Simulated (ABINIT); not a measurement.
# RbBr (Pm-3m): G0W0 in ABINIT against the exchange cutoff, part 2 of 2

Wanted: the cheapest exchange cutoff that holds the gap of RbBr (Pm-3m).

ABINIT 10.8.3; LDA and many-body steps on it, plane waves. Known limits of the many-body steps: not at the basis limit; no spin-orbit coupling; coarse k mesh.

So far. Step 2 (Screening, 4×4×4 mesh, 36 bands, screening to 106.1 eV): Local fields lower ε∞ by 16 %. On a Γ-centred mesh this coarse the value itself is usually too large, while a short band sum pulls it down.

### 5. 7.2 Ha

Level of this step: G0W0 on LDA, plane waves, norm-conserving pseudopotentials (ABINIT).

The self-energy is evaluated for the states that the input lists, and the levels follow from it, in one-shot runs by the linearised quasiparticle equation.

run.abi reads:

```
acell 3*1.0 Angstrom
rprim 
  4.126077300000 0.000000000000 0.000000000000
  0.000000000000 4.126077300000 0.000000000000
  0.000000000000 0.000000000000 4.126077300000
ntypat 2
znucl 37 35
natom 2
typat 1 2
xred 
  0.000000000000 0.000000000000 0.000000000000
  0.500000000000 0.500000000000 0.500000000000
pp_dirpath "pseudos"
pseudos "Rb.upf, Br.upf"
ecut 18
ngkpt 4 4 4
nshiftk 1
shiftk 0 0 0
kptopt 1
chksymbreak 0
istwfk *1
occopt 1
irdwfk 1
optdriver 4
nband 36
gwcalctyp 0
ecutsigx 7.2
symsigma 1
nkptgw 2
kptgw 
  0.5000000000 0.5000000000 0.0000000000
  0.0000000000 0.0000000000 0.0000000000
bdgw 
  6 10
  6 11
ecuteps 3.9
irdscr 1
ppmodel 1
indata_prefix "in"
outdata_prefix "out"
tmpdata_prefix "tmp"
```

The run is started by

```sh
OMP_NUM_THREADS=1 mpirun -n 4 abinit run.abi > log
```

Log:

```text
.Version 10.8.3 of ABINIT. v10.8.2 released Aug 2026.

 Symmetries : space group Pm -3 m (#221); Bravais cP (primitive cubic)
[... echo of the input left out ...]
== DATASET  1 ==================================================================
-   mpi_nproc: 4, omp_nthreads: 1 (-1 if OMP is not activated)

--- !DatasetInfo
iteration_state: {dtset: 1, }
dimensions: {natom: 2, nkpt: 10, mband: 36, nsppol: 1, nspinor: 1, nspden: 1, mpw: 1750, }
cutoff_energies: {ecut:  18.0, pawecutdg:  -1.0, }
[...]
Band     E0 <VxcDFT>   SigX SigC(E0)      Z dSigC/dE  Sig(E)    E-E0       E
[...]
10   5.256  -7.801  -3.299  -2.666   0.860  -0.163  -6.223   1.578   6.834
       11   5.256  -7.801  -3.299  -2.666   0.860  -0.163  -6.223   1.578   6.834

== END DATASET(S) ==============================================================
================================================================================

 -outvars: echo values of variables after computation  --------
           etotal      0.0000000000E+00
            nband          36
             nkpt          10
          spgroup         221
 [... the other variables as echoed above ...]

 Calculation completed.
```

Elapsed: 3.8 s, on 4 MPI ranks of Arm Neoverse V2, shared host; peak memory 0.45 GiB.

This step gave:

```yaml
g0w0_gap_on_the_points_computed: 6.081 eV
starting_gap_on_the_mesh: 3.673 eV
k_of_the_valence_top: 0.5, 0.5, 0
k_of_the_conduction_bottom: 0, 0, 0
least_direct_g0w0_gap_on_the_computed_points: 6.262 eV
```

The gap on the mesh goes from 3.67 eV to 6.08 eV, a correction of +2.41 eV.

### 6. 12.6 Ha

Edit run.abi of step 5 so:

```diff
@@ -26,3 +26,3 @@
 gwcalctyp 0
-ecutsigx 7.2
+ecutsigx 12.6
 symsigma 1
```

Log:

```text
.Version 10.8.3 of ABINIT. v10.8.2 released Aug 2026.

 Symmetries : space group Pm -3 m (#221); Bravais cP (primitive cubic)
[... echo of the input left out ...]
== DATASET  1 ==================================================================
-   mpi_nproc: 4, omp_nthreads: 1 (-1 if OMP is not activated)

--- !DatasetInfo
iteration_state: {dtset: 1, }
dimensions: {natom: 2, nkpt: 10, mband: 36, nsppol: 1, nspinor: 1, nspden: 1, mpw: 1750, }
cutoff_energies: {ecut:  18.0, pawecutdg:  -1.0, }
[...]
Band     E0 <VxcDFT>   SigX SigC(E0)      Z dSigC/dE  Sig(E)    E-E0       E
[...]
10   5.256  -7.801  -3.306  -2.666   0.860  -0.163  -6.228   1.572   6.829
       11   5.256  -7.801  -3.306  -2.666   0.860  -0.163  -6.228   1.572   6.829

== END DATASET(S) ==============================================================
================================================================================

 -outvars: echo values of variables after computation  --------
           etotal      0.0000000000E+00
            nband          36
             nkpt          10
          spgroup         221
 [... the other variables as echoed above ...]

 Calculation completed.
```

It took 3.9 s on 4 MPI ranks; peak memory 0.44 GiB.

Numbers from this step:

```yaml
g0w0_gap_on_the_points_computed: 6.077 eV
starting_gap_on_the_mesh: 3.673 eV
k_of_the_valence_top: 0.5, 0.5, 0
k_of_the_conduction_bottom: 0, 0, 0
least_direct_g0w0_gap_on_the_computed_points: 6.259 eV
```

Against the run before, the gap moves by −0.004 eV.

### 7. 18 Ha

Edit run.abi of step 6 so:

```diff
@@ -26,3 +26,3 @@
 gwcalctyp 0
-ecutsigx 12.6
+ecutsigx 18
 symsigma 1
```

Log:

```text
.Version 10.8.3 of ABINIT. v10.8.2 released Aug 2026.

 Symmetries : space group Pm -3 m (#221); Bravais cP (primitive cubic)
[... echo of the input left out ...]
== DATASET  1 ==================================================================
-   mpi_nproc: 4, omp_nthreads: 1 (-1 if OMP is not activated)

--- !DatasetInfo
iteration_state: {dtset: 1, }
dimensions: {natom: 2, nkpt: 10, mband: 36, nsppol: 1, nspinor: 1, nspden: 1, mpw: 1750, }
cutoff_energies: {ecut:  18.0, pawecutdg:  -1.0, }
[...]
Band     E0 <VxcDFT>   SigX SigC(E0)      Z dSigC/dE  Sig(E)    E-E0       E
[...]
10   5.256  -7.801  -3.306  -2.666   0.860  -0.163  -6.229   1.572   6.828
       11   5.256  -7.801  -3.306  -2.666   0.860  -0.163  -6.229   1.572   6.828

== END DATASET(S) ==============================================================
================================================================================

 -outvars: echo values of variables after computation  --------
           etotal      0.0000000000E+00
            nband          36
             nkpt          10
          spgroup         221
 [... the other variables as echoed above ...]

 Calculation completed.
```

Run time: 3.9 s. Hardware: 4 MPI ranks; peak memory 0.45 GiB.

Numbers from this step:

- G0W0 gap on the points computed: 6.076 eV
- starting gap on the mesh: 3.673 eV
- k of the valence top: 0.5, 0.5, 0
- k of the conduction bottom: 0, 0, 0
- least direct G0W0 gap on the computed points: 6.258 eV

Against the run before, the gap moves by −0.001 eV.

### 8. Side by side

Times are wall times on 4 MPI ranks of Arm Neoverse V2, shared host, good to a factor of about two. A run's time includes the screening step that it read.

```tsv
run	mesh	bands	screening cutoff (eV)	DFT gap (eV)	gap on the mesh (eV)	direct (eV)	ε∞ used	time
1.8 Ha	4×4×4	36	106.1	3.673	5.687	5.860	2.86	8.1 s
3.6 Ha	4×4×4	36	106.1	3.673	6.045	6.220	2.86	9.6 s
7.2 Ha	4×4×4	36	106.1	3.673	6.081	6.262	2.86	9.8 s
12.6 Ha	4×4×4	36	106.1	3.673	6.077	6.259	2.86	9.8 s
18 Ha	4×4×4	36	106.1	3.673	6.076	6.258	2.86	9.8 s
```

### 9. Outcome

```json
{
  "1.8 Ha": "5.687 eV",
  "3.6 Ha": "6.045 eV",
  "7.2 Ha": "6.081 eV",
  "12.6 Ha": "6.077 eV",
  "18 Ha": "6.076 eV",
  "known limits": "not at the basis limit; no spin-orbit coupling; coarse k mesh"
}
```

The setting moved: exchange cutoff. From 1.8 Ha to 18 Ha the gap moves by +0.39 eV. It holds to 0.03 eV from 7.2 Ha on. Bands and screening cutoff are coupled, so a series along one setting does not show full convergence. Below the screening cutoff the correlation part is cut too. Bands and cutoff are finite, so the gap is not at the basis limit. The miss can reach some tenths of an eV and take either sign; the mesh is an error of its own. In the G0W0 runs levels were corrected at 2 k points alone, so a gap called «on the mesh» is the least over those, and an edge elsewhere would be missed. The 4×4×4 mesh is coarse for this cell, which bears on the long-range parts of exchange and screening. The many-body steps are scalar-relativistic: spin-orbit coupling is not in them.

[Paths, hosts, dates, memory and timing lines, banners, echoed tables and standing remarks are left out of the program output.]

[Logs are printed without paths, hosts, clocks, repeated set-up lines and the standing remarks that a program may print on its own settings, such as how far it seeks lower states.]

[Runs of the session that timed out or met a known fault of the program may be left out.]

[Hosts, paths, dates, database ids (printed as entryN), source tags and the programs' standing remarks are cut or masked in the printed files.]

[G0W0 gaps are taken among the corrected bands and points alone; a level outside them can change the order at an edge.]

[Where the unnamed code stands beside ABINIT at settings called matched, ABINIT's density can come from a denser mesh and the files from another edition; pairs whose starting gaps differed by over 0.03 eV were left out, so agreement reads better than it is.]
